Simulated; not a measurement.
# SiC (F-43m): H_i (antibonding, by C), q = 0

Wanted: the geometry of H_i (antibonding, by C) at charge 0 in SiC (F-43m), and the states that it brings. We take a cell of 54 host atoms with 1 H put in.

Main program and level: unnamed code; plane-wave PAW DFT, r2SCAN; relaxation and single points of a defect supercell.

**1. Starting point**

The cell holds 55 atoms: 27 Si, 27 C and 1 H. Cell: a = 8.964 Å, b = 8.964 Å, c = 8.964 Å, α = 60.0°, β = 60.0°, γ = 60.0°. It derives from SiC (space group F-43m). Nearest the centre at fractional (0.465, 0.465, 0.271): H55 at 0.00 Å, C28 at 1.07 Å, Si33 at 1.78 Å, Si45 at 1.78 Å, Si27 at 1.78 Å, C44 at 2.21 Å, C32 at 2.21 Å, C26 at 2.21 Å.

As a file:

```xyz
55
Lattice="0.0000 6.3388 6.3388 6.3388 0.0000 6.3388 6.3388 6.3388 0.0000" Properties=species:S:1:pos:R:3 pbc="T T T"
Si    0.0000    0.0000    0.0000
C     1.0565    1.0565    1.0565
Si    2.1129    2.1129    0.0000
C     3.1694    3.1694    1.0565
Si    4.2259    4.2259    0.0000
C     5.2824    5.2824    1.0565
Si    2.1129    0.0000    2.1129
C     3.1694    1.0565    3.1694
Si    4.2259    2.1129    2.1129
C     5.2824    3.1694    3.1694
Si    6.3388    4.2259    2.1129
C     7.3953    5.2824    3.1694
Si    4.2259    0.0000    4.2259
C     5.2824    1.0565    5.2824
Si    6.3388    2.1129    4.2259
C     7.3953    3.1694    5.2824
Si    8.4518    4.2259    4.2259
C     9.5083    5.2824    5.2824
Si    0.0000    2.1129    2.1129
C     1.0565    3.1694    3.1694
Si    2.1129    4.2259    2.1129
C     3.1694    5.2824    3.1694
Si    4.2259    6.3388    2.1129
C     5.2824    7.3953    3.1694
Si    2.1129    2.1129    4.2259
C     3.1694    3.1694    5.2824
Si    4.2259    4.2259    4.2259
C     5.2824    5.2824    5.2824
Si    6.3388    6.3388    4.2259
C     7.3953    7.3953    5.2824
Si    4.2259    2.1129    6.3388
C     5.2824    3.1694    7.3953
Si    6.3388    4.2259    6.3388
C     7.3953    5.2824    7.3953
Si    8.4518    6.3388    6.3388
C     9.5083    7.3953    7.3953
Si    0.0000    4.2259    4.2259
C     1.0565    5.2824    5.2824
Si    2.1129    6.3388    4.2259
C     3.1694    7.3953    5.2824
Si    4.2259    8.4518    4.2259
C     5.2824    9.5083    5.2824
Si    2.1129    4.2259    6.3388
C     3.1694    5.2824    7.3953
Si    4.2259    6.3388    6.3388
C     5.2824    7.3953    7.3953
Si    6.3388    8.4518    6.3388
C     7.3953    9.5083    7.3953
Si    4.2259    4.2259    8.4518
C     5.2824    5.2824    9.5083
Si    6.3388    6.3388    8.4518
C     7.3953    7.3953    9.5083
Si    8.4518    8.4518    8.4518
C     9.5083    9.5083    9.5083
H     4.6668    4.6668    5.8979
```

The host's dielectric constants go in as inputs: 7.06 for the electrons alone, 10.43 with the ions, computed on the host (DFPT, PBEsol, on the r2SCAN cell), and a cell off the functional's own equilibrium shifts the ionic part.

The relaxed host is scaled by −3.0 % along all axes; the dielectric constants are those of the unstrained host.

The cell's shortest repeat is 9.0 Å.

The run is spin-polarised, with the moment locked to 1 μB.

**2. Geometry, r2SCAN**

Random displacements of about 0.05 Å break the site symmetry at the start, so that the relaxation can reach a distorted minimum if there is one. Forces are taken on a 2×2×2 shifted mesh. The electron count is odd, so at least one spin is unpaired; this run locks the moment at 1 μB.

Input file q0_M1.relax/input.yaml:

```yaml
crystal:
  lattice:
    - [0.0, 2.11294736, 2.11294736]
    - [2.11294736, 0.0, 2.11294736]
    - [2.11294736, 2.11294736, 0.0]
  atoms:
    - { symbol: Si, position: [0.0, 0.0, 0.0] }
    - { symbol: C, position: [0.25, 0.25, 0.25] }
  supercell: [3, 3, 3]
  defects:
    - { interstitial: { symbol: H, position: [0.465221, 0.465221, 0.271005] } }
basis:
  ecutwfc: 500
  xc_grid: 2
hamiltonian:
  xc: r2scan
  pseudopotentials: { kind: paw, paw: { folder: soft_1 } }
kpoints:
  mp_grid: { grid: [2, 2, 2], shift: [0.5, 0.5, 0.5] }
magnetization:
  spin_polarized: true
  initial_magnetization: 1
  spin_locking: { lock_magnetization: hard }
scf:
  occupations: { method: fixed }
  max_iter: 60
output:
  forces: true
  charged_corrections: { epsilon: 7.06, static_epsilon: 10.43 }
relax:
  f_tol: 0.02
  max_steps: 80
  random_displacement: { amplitude: 0.05, seed: 4136 }
checkpoint:
  write: "../q0_M1.relax.run"
  compress: false
  write_wavefunctions: true
  write_every: 100000
```

The run is started by

```console
dft run input.yaml --threads 4 --pin off --max-ram 7536MiB --backend cpu --events-out ev --progress --plain --runs-dir out
```

Numbers of over 12 decimals in the logs are rounded to 6 here.

The log of the run:

```text
[... repeated set-up lines and file paths are left out, and long positions are rounded to six places ...]
Warning: This run holds its total moment fixed (magnetization.spin_locking.lock_magnetization: hard) and mixes its density by anderson or broyden (scf.mixing.algorithm, typed or taken by auto). [...]
Engine: dft, aarch64-unknown-linux-gnu
Pseudopotentials: kind: paw
Pseudopotential: Si, paw, valence charge 4, recommended cutoff 500 eV (meta_gga), soft_1/Si.paw
Pseudopotential: C, paw, valence charge 4, recommended cutoff 500 eV (meta_gga), soft_1/C.paw
Pseudopotential: H, paw, valence charge 1, recommended cutoff 500 eV (meta_gga), soft_1/H.paw
Functional definition: r2SCAN
  parameter k0 = 0.174
  parameter k1 = 0.065
  parameter a1 = 4.9479
  exchange = r2scan_x(k0 = k0, k1 = k1, a1 = a1)
  correlation = r2scan_c
Crystal: 55 atoms, lattice volume = 509.401 Å³
Basis set: ecut = 500 eV, 12939 PW (Γ), exchange–correlation on 144×144×144 points (8 copies of the dense FFT grid, shifted against one another)
Bands: 164, of which v1, the nominal top of the filled ones, is band 109 counted from 1 (108 counted from 0)
Symmetry: 1 space group operations
k-points: 4 of 8 (time reversal used)
Non-local potential: Si, projectors of the file, l = 0: 2, l = 1: 2, l = 2: 1
Non-local potential: C, projectors of the file, l = 0: 2, l = 1: 2, l = 2: 1
Non-local potential: H, projectors of the file, l = 0: 2, l = 1: 1
PAW form: soft (Blöchl's): semilocal exchange-correlation on the pseudo side does not see the compensation charge
PAW frozen core: Si, regenerated for the run's functional (the file was generated under x = pbe(κ = 0.804, μ = 0.219515), c = pbe(β = 0.066725))
PAW frozen core: C, regenerated for the run's functional (the file was generated under x = pbe(κ = 0.804, μ = 0.219515), c = pbe(β = 0.066725))
PAW one-centre angular grid: Si, 302 points (default); XC on 160 Gauss nodes
PAW one-centre angular grid: C, 302 points (default); XC on 219 of its mesh's 2255 points in the sphere
PAW one-centre angular grid: H, 302 points (default); XC on 160 Gauss nodes
Initial density: superposition of atomic densities (chi_scale 0.1, normalization cell)
Starting moments: Σ|m| = 1 μB on 55 of 55 sites
Initial wavefunctions: pseudopotential atomic-orbital guess
Functional: x = r2scan, c = r2scan; τ floored in thin density (d = 2e-4 eV/Å³)
SCF iter   1: F=—  HF=-24114.522109 eV  |F-HF|=—  |Δ(HF+E_count)|=         —  Δρ=8.21e-2 (↑8.08e-2 ↓8.21e-2)  dr2=1.60e2  dr2_τ=4.60e0  dr2_m=4.94e-3  M=1.000 μB ∫|m|=1.000 μB  β_m=1.20  ethr=3.10e-3  ⟨swp⟩=5.0  Hψ=4591  notcnv=0  defer=407
preconditioner: auto → Resta (q_TF=auto, 2.367 Å⁻¹)  ε∞=3.7  [insulator: Δε(μ)=0.135 eV  Ē_g=14.659 eV  n_scr=112 (ndim 8)  ℏωp=24.2 eV  f_vac=0.000  ε∞_Penn≈3.7]
spin=Collinear: Resta preconditioning applied to the charge; magnetization (m = ρ↑ − ρ↓) channel mixes plain (no charge-response kernel on spin).
SCF iter   2: F=—  HF=-24082.910290 eV  |F-HF|=—  |Δ(HF+E_count)|=    3.16e1  Δρ=4.80e-2 (↑4.79e-2 ↓4.80e-2)  dr2=5.40e1  dr2_τ=2.26e-1  dr2_m=1.07e-4  M=1.000 μB ∫|m|=1.018 μB  β_m=1.20  ethr=3.10e-3  ⟨swp⟩=3.0  Hψ=2308  notcnv=0  defer=424  κ⁻¹=1.0e0(r=1)
SCF iter   3: F=—  HF=-24071.514321 eV  |F-HF|=—  |Δ(HF+E_count)|=    1.14e1  Δρ=1.69e-2 (↑1.69e-2 ↓1.68e-2)  dr2=4.06e0  dr2_τ=2.03e-2  dr2_m=1.23e-4  M=1.000 μB ∫|m|=1.065 μB  β_m=1.20  ethr=3.10e-3  ⟨swp⟩=3.5  Hψ=2389  notcnv=0  defer=415  κ⁻¹=6.6e-2(r=2)
SCF iter   4: F=—  HF=-24071.907187 eV  |F-HF|=—  |Δ(HF+E_count)|=   3.93e-1  Δρ=1.11e-2 (↑1.10e-2 ↓1.11e-2)  dr2=1.35e0  dr2_τ=8.37e-3  dr2_m=8.55e-5  M=1.000 μB ∫|m|=1.055 μB  β_m=1.20  ethr=1.87e-3  ⟨swp⟩=3.0  Hψ=2191  notcnv=0  defer=423  κ⁻¹=2.7e-3(r=3)
SCF iter   5: F=—  HF=-24072.172244 eV  |F-HF|=—  |Δ(HF+E_count)|=   2.65e-1  Δρ=1.27e-3 (↑1.26e-3 ↓1.27e-3)  dr2=2.04e-2  dr2_τ=4.43e-4  dr2_m=2.66e-4  M=1.000 μB ∫|m|=1.028 μB  β_m=1.20  ethr=6.22e-4  ⟨swp⟩=3.0  Hψ=1806  notcnv=0  defer=424  κ⁻¹=5.6e-5(r=4)
SCF iter   6: F=—  HF=-24072.171756 eV  |F-HF|=—  |Δ(HF+E_count)|=   4.88e-4  Δρ=7.39e-4 (↑7.39e-4 ↓7.06e-4)  dr2=7.51e-3  dr2_τ=5.05e-5  dr2_m=2.41e-5  M=1.000 μB ∫|m|=1.033 μB  β_m=1.20  ethr=9.40e-6  ⟨swp⟩=2.2  Hψ=1805  notcnv=0  defer=428  κ⁻¹=4.1e-5(r=5)
SCF iter   7: F=—  HF=-24072.173200 eV  |F-HF|=—  |Δ(HF+E_count)|=   1.44e-3  Δρ=2.78e-4 (↑2.78e-4 ↓2.61e-4)  dr2=9.41e-4  dr2_τ=8.91e-6  dr2_m=2.16e-5  M=1.000 μB ∫|m|=1.038 μB  β_m=1.20  ethr=3.46e-6  ⟨swp⟩=2.6  Hψ=2201  notcnv=0  defer=428  κ⁻¹=4.7e-6(r=6)
SCF iter   8: F=—  HF=-24072.173426 eV  |F-HF|=—  |Δ(HF+E_count)|=   2.26e-4  Δρ=1.80e-4 (↑1.80e-4 ↓1.66e-4)  dr2=4.13e-4  dr2_τ=2.20e-6  dr2_m=3.36e-6  M=1.000 μB ∫|m|=1.034 μB  β_m=1.20  ethr=4.34e-7  ⟨swp⟩=2.2  Hψ=1457  notcnv=0  defer=428  κ⁻¹=1.4e-6(r=7)
SCF iter   9: F=—  HF=-24072.173579 eV  |F-HF|=—  |Δ(HF+E_count)|=   1.53e-4  Δρ=3.61e-5 (↑3.61e-5 ↓3.25e-5)  dr2=1.23e-5  dr2_τ=3.00e-7  dr2_m=1.59e-6  M=1.000 μB ∫|m|=1.032 μB  β_m=1.20  ethr=1.91e-7  ⟨swp⟩=2.0  Hψ=1786  notcnv=0  defer=428  κ⁻¹=1.7e-7(r=8)
SCF iter  10: F=—  HF=-24072.173587 eV  |F-HF|=—  |Δ(HF+E_count)|=   7.80e-6  Δρ=1.85e-5 (↑1.73e-5 ↓1.85e-5)  dr2=4.29e-6  dr2_τ=3.29e-8  dr2_m=6.98e-8  M=1.000 μB ∫|m|=1.033 μB  β_m=1.20  ethr=4.61e-9  ⟨swp⟩=4.0  Hψ=3734  notcnv=0  κ⁻¹=5.8e-8(r=8)
SCF iter  11: F=—  HF=-24072.173584 eV  |F-HF|=—  |Δ(HF+E_count)|=   2.49e-6  Δρ=8.62e-6 (↑8.62e-6 ↓8.18e-6)  dr2=8.88e-7  dr2_τ=1.06e-8  dr2_m=4.00e-8  M=1.000 μB ∫|m|=1.033 μB  β_m=1.20  ethr=1.98e-9  ⟨swp⟩=3.0  Hψ=3080  notcnv=0  κ⁻¹=1.9e-7(r=8)
SCF iter  12: F=-24072.173585 eV  HF=-24072.173584 eV  |F-HF|=7.50e-8  |Δ(HF+E_count)|=   2.45e-8  Δρ=3.27e-6 (↑3.04e-6 ↓3.27e-6)  dr2=1.50e-7  dr2_τ=1.18e-9  dr2_m=2.08e-9  M=1.000 μB ∫|m|=1.033 μB  ethr=4.09e-10  ⟨swp⟩=3.0  Hψ=3045  notcnv=0
SCF 1 converged in 12 iterations: F = -24072.173585 eV  dr2 = 1.50e-7
  greatest PAW one-centre occupation: 0.696 electrons in one spin orbital (limit 2), on the C atom at site 27 (counted from 0), in its partial waves of l = 0
relax step   1: F+E_penalty+E_count = -24072.17358457 eV  Δ(F+E_penalty+E_count) = +0.000e0 eV  max|allowed force component| = 4.503e0 eV/Å  Δτ_max = 0.0000 Å  (12 SCF iters, dr2 threshold 1.00e-5 eV, accepted)
[... the SCF cycles and remarks between the steps are left out from here to the last step ...]
relax step   2: F+E_penalty+E_count = -24074.36358397 eV  Δ(F+E_penalty+E_count) = -2.190e0 eV  max|allowed force component| = 2.028e0 eV/Å  Δτ_max = 0.0948 Å  (7 SCF iters, dr2 threshold 1.00e-4 eV, accepted)
[...]
relax step   6: F+E_penalty+E_count = -24074.99104371 eV  Δ(F+E_penalty+E_count) = -3.275e-4 eV  max|allowed force component| = 2.464e-2 eV/Å  Δτ_max = 0.0136 Å  (6 SCF iters, accepted)
relax step   7: F+E_penalty+E_count = -24074.99186144 eV  Δ(F+E_penalty+E_count) = -8.177e-4 eV  max|allowed force component| = 4.318e-2 eV/Å  Δτ_max = 0.0533 Å  (8 SCF iters, accepted)
relax step   8: F+E_penalty+E_count = -24074.99200341 eV  Δ(F+E_penalty+E_count) = -1.420e-4 eV  max|allowed force component| = 1.090e-1 eV/Å  Δτ_max = 0.0908 Å  (8 SCF iters, dr2 threshold 1.76e-6 eV, accepted)
relax step   9: F+E_penalty+E_count = -24074.99332058 eV  Δ(F+E_penalty+E_count) = -1.317e-3 eV  max|allowed force component| = 7.556e-2 eV/Å  Δτ_max = 0.0204 Å  (5 SCF iters, dr2 threshold 1.19e-5 eV, accepted)
relax step  10: F+E_penalty+E_count = -24074.99476271 eV  Δ(F+E_penalty+E_count) = -1.442e-3 eV  max|allowed force component| = 3.812e-2 eV/Å  Δτ_max = 0.0407 Å  (7 SCF iters, dr2 threshold 2.74e-6 eV, accepted)
relax step  11: F+E_penalty+E_count = -24074.99572205 eV  Δ(F+E_penalty+E_count) = -9.593e-4 eV  max|allowed force component| = 1.166e-1 eV/Å  Δτ_max = 0.1170 Å  (11 SCF iters, accepted)
relax step  12: F+E_penalty+E_count = -24074.99900172 eV  Δ(F+E_penalty+E_count) = -3.280e-3 eV  max|allowed force component| = 4.960e-2 eV/Å  Δτ_max = 0.0163 Å  (6 SCF iters, dr2 threshold 3.46e-6 eV, accepted)
relax step  13: F+E_penalty+E_count = -24074.99955589 eV  Δ(F+E_penalty+E_count) = -5.542e-4 eV  max|allowed force component| = 5.067e-2 eV/Å  Δτ_max = 0.0365 Å  (8 SCF iters, dr2 threshold 4.45e-7 eV, accepted)
relax step  14: F+E_penalty+E_count = -24074.99995757 eV  Δ(F+E_penalty+E_count) = -4.017e-4 eV  max|allowed force component| = 1.771e-2 eV/Å  Δτ_max = 0.0187 Å  (7 SCF iters, dr2 threshold 4.65e-7 eV, accepted)
iter 1 solved again at ethr=1.20e-11 eV; its pass at ethr=3.10e-3 eV (dr2=2.61e-8 eV) is discarded
SCF iter   1: F=—  HF=-24074.999958 eV  |F-HF|=—  |Δ(HF+E_count)|=         —  Δρ=1.54e-6 (↑1.44e-6 ↓1.54e-6)  dr2=2.62e-8  dr2_τ=2.94e-10  dr2_m=4.87e-10  M=1.000 μB ∫|m|=1.030 μB  β_m=1.20  ethr=1.20e-11  ⟨swp⟩=1.0  Hψ=3088  notcnv=0  defer=407
SCF iter   2: F=-24074.999958 eV  HF=-24074.999958 eV  |F-HF|=8.61e-9  |Δ(HF+E_count)|=   9.67e-9  Δρ=1.09e-6 (↑1.07e-6 ↓1.09e-6)  dr2=1.35e-8  dr2_τ=1.51e-10  dr2_m=2.58e-11  M=1.000 μB ∫|m|=1.030 μB  ethr=1.20e-11  ⟨swp⟩=1.5  Hψ=3219  notcnv=0
SCF 15 converged in 2 iterations: F = -24074.999958 eV  dr2 = 1.35e-8
relax step  15: F+E_penalty+E_count = -24074.99995757 eV  Δ(F+E_penalty+E_count) = -4.227e-9 eV  max|allowed force component| = 1.772e-2 eV/Å  Δτ_max = 0.0000 Å  (2 SCF iters, accepted)
NSCF: frozen V_eff on 4 k-points
the band table was solved once a step of the walk had ended and its energy, with any forces and stress, was formed, with the checks that follow a solve (7758 applications of the Hamiltonian). They found nothing against the state; [...]
iter 1 solved again at ethr=6.19e-12 eV; its pass at ethr=3.10e-3 eV (dr2=1.34e-8 eV) is discarded
SCF iter   1: F=—  HF=-24074.999958 eV  |F-HF|=—  |Δ(HF+E_count)|=         —  Δρ=1.08e-6 (↑1.07e-6 ↓1.08e-6)  dr2=1.35e-8  dr2_τ=1.51e-10  dr2_m=2.55e-11  M=1.000 μB ∫|m|=1.030 μB  β_m=1.20  ethr=6.19e-12  ⟨swp⟩=1.0  Hψ=3656  notcnv=0
SCF iter   2: F=-24074.999958 eV  HF=-24074.999958 eV  |F-HF|=5.50e-9  |Δ(HF+E_count)|=   4.36e-9  Δρ=8.09e-7 (↑8.08e-7 ↓8.09e-7)  dr2=7.52e-9  dr2_τ=8.22e-11  dr2_m=1.27e-12  M=1.000 μB ∫|m|=1.030 μB  ethr=6.19e-12  ⟨swp⟩=2.1  Hψ=2213  notcnv=0
SCF 16 converged in 2 iterations: F = -24074.999958 eV  dr2 = 7.52e-9
NSCF: frozen V_eff on 4 k-points
the band table was solved once a step of the walk had ended and its energy, with any forces and stress, was formed, with the checks that follow a solve (4904 applications of the Hamiltonian). They found nothing against the state; [...]
SCF converged after 2 iterations
Stability not checked: this state was not tested for a lower state beside it, because the mixer in use, unlike msr1, does not test its closes by its own steps (another_mixer; see scf.mixing.algorithm and scf.lower_state_search)
Magnetization: 1.0000 μB (109.0000 up, 108.0000 down)
Absolute magnetization: 1.0339 μB (∫|ρ↑−ρ↓|, with the PAW one-centre terms)
Spin contamination: 0.0008 ħ² per cell (⟨S²⟩ above its minimum at these occupations)
Per-site moments (μB) at R_I (Å): [(0.00349729, 0.753994), (1.595081658022444e-5, 0.753602), (0.00466147, 0.752707), [... 52 left out ...]
Free energy (F): -24074.999958 eV
Harris-Foulkes:  -24074.999958 eV  (|F-HF|=5.50e-9)
Internal energy: -24074.999958 eV  (E = F + TS)
E sigma→0 (E₀):  -24074.999958 eV
Fermi energy:    12.974370 (↑ 13.223536, ↓ 10.481089) eV
--- Per-component energies (eV) ---
  E_band       = 896.408555
  E_kinetic    = 3772.825185
  E_local      = -2413.088759  (includes V_loc(G=0)·N_el)
  E_nonlocal   = 1217.706865
  E_hartree    = 848.077890
  E_xc         = -2797.417912
  E_vxc        = -3262.130498  (∫ρ·V_xc dr)
  E_paw        = -16750.223316  (= ΣΔE_a)
  E_vpaw       = -266.440194  (= ΣTr[D̂ρ^β])
  E_aug_tail   = 0.000298  (compensation charges beyond the density's cutoff)
  E_vtau       = 151.379997  (kinetic-family band-sum trace: ∫τ·v_τ [+ j·A + Jᵃ·Aᵃ] dr)
  E_ewald      = -7950.147620
  E_core_change = -2.732589  (= ΣΔE_core)
  E_smearing   = -0.000000  (= −TS)
  E_closure    = 0.000000  (closes the sum)
  Σ components = -24074.999958   (vs F -24074.999958, Δ=0.00e0)
--- Forces (eV/Å), atoms counted from 1 ---
  atom   1  Si    -0.00023510     0.00481936    -0.00889316
  atom   2  C     -0.00004899     0.00421272    -0.00395212
  [... 23 atoms left out ...]
  atom  26  C     -0.00839707    -0.00358525    -0.00114631
  atom  27  Si     0.01268693     0.01611516     0.00529448
  atom  28  C      0.00600516    -0.01772557    -0.01299952
  [... 2 atoms left out ...]
  atom  31  Si    -0.00327578    -0.00261081     0.00592125
  atom  32  C      0.00887845    -0.00018205    -0.00172178
  atom  33  Si    -0.01106209     0.00784801     0.00258324
  [... 10 atoms left out ...]
  atom  44  C      0.00343619    -0.00155091    -0.00027878
  atom  45  Si     0.00911657     0.00624243     0.00816559
  [... 3 atoms left out ...]
  atom  49  Si    -0.00060713     0.00924674    -0.00974842
  [... 5 atoms left out ...]
  atom  55  H     -0.00241613     0.00816848     0.00325271
  max |Σ_I F_I| component: 5.65e-3 eV/Å
--- Band table (eV; the first three rows and the last of 8) ---
  k-point 0 ↑: bands = ["-6.4775", "-5.4166", "-4.7868", "-4.3288", [... 156 left out ...] "20.1247", "20.1433", "20.1501", "20.4754"]
  k-point 1 ↑: bands = ["-6.2241", "-5.5828", "-5.1878", "-4.8410", [... 156 left out ...] "19.8518", "19.8636", "19.9845", "20.1666"]
  [... further k-points left out ...]
--- Relaxed structure (15 steps of the walk, 15 accepted, 0 SCFs on fresh bases) ---
  F+E_penalty+E_count = -24074.99995757 eV   max|allowed force component| = 1.772e-2 eV/Å
  atoms:
    - { symbol: Si, position: [0.000186, -0.000645, -0.000423] }
    - { symbol: C, position: [0.083942, 0.083076, 0.082096] }
    [... 23 atoms left out ...]
    - { symbol: C, position: [0.417126, 0.416295, 0.082640] }
    - { symbol: Si, position: [0.329848, 0.328891, 0.331901] }
    - { symbol: C, position: [0.418938, 0.417755, 0.408341] }
    [... 2 atoms left out ...]
    - { symbol: Si, position: [0.332157, 0.666847, -0.000191] }
    - { symbol: C, position: [0.415423, 0.750379, 0.084275] }
    - { symbol: Si, position: [0.321916, 0.681578, 0.334399] }
    [... 10 atoms left out ...]
    - { symbol: C, position: [0.751257, 0.414573, 0.084222] }
    - { symbol: Si, position: [0.682234, 0.321139, 0.334291] }
    [... 3 atoms left out ...]
    - { symbol: Si, position: [0.667150, 0.666331, 0.000418] }
    [... 5 atoms left out ...]
    - { symbol: H, position: [0.490868, 0.491051, 0.264693] }
```

Elapsed: 13 min, on 4 threads of Arm Neoverse V1, shared host; peak memory 3 GiB; 49 min of CPU time.

The steps of the relaxation:

```
step  energy less that of the first step (eV)  largest force component (eV/Å)
   1                                   0.0000                          4.5027
   2                                  -2.1900                          2.0278
   3                                  -2.7626                          0.7990
   4                                  -2.8133                          0.1535
   5                                  -2.8171                          0.0254
   6                                  -2.8175                          0.0246
   7                                  -2.8183                          0.0432
   8                                  -2.8184                          0.1090
   9                                  -2.8197                          0.0756
  10                                  -2.8212                          0.0381
  11                                  -2.8221                          0.1166
  12                                  -2.8254                          0.0496
  13                                  -2.8260                          0.0507
  14                                  -2.8264                          0.0177
  15                                  -2.8264                          0.0177
```

The atoms that moved most (Å, from the sites as typed, ahead of the random displacement, the mean shift of all atoms taken out):

```
atom      dx      dy      dz  length
 H55   0.128   0.121   0.322   0.367
Si33   0.105  -0.067   0.018   0.126
Si45  -0.067   0.103   0.017   0.125
Si27  -0.033  -0.032  -0.054   0.071
 C28  -0.042  -0.040   0.017   0.060
 C40  -0.023   0.019  -0.033   0.044
 C16   0.019  -0.023  -0.033   0.044
 C24  -0.009  -0.017   0.016   0.025
```

The largest force component ends at 0.0177 eV/Å, within the tolerance of 0.02 eV/Å. The energy fell by 2.83 eV, counted from the randomly displaced start.

Neighbours of H55 at the end:

```csv
atom,distance (Å)
C28,1.119
Si33,1.771
Si45,1.777
C32,2.059
C44,2.066
Si27,2.216
Si49,2.365
C26,2.483
```

(Part 1 of 2 ends here.)

[Logs are printed without paths, hosts, clocks, repeated set-up lines and the standing remarks that a program may print on its own settings, such as how far it seeks lower states.]

[Hosts, paths, dates, database ids (printed as entryN), source tags and the programs' standing remarks are cut or masked in the printed files.]

[A defect's name tells the site on which it was built; relaxed atoms can leave that site.]

[For some hosts the program warned that the k-mesh of the response run may be too coarse for force constants and the static dielectric constant; such warnings are not shown here.]
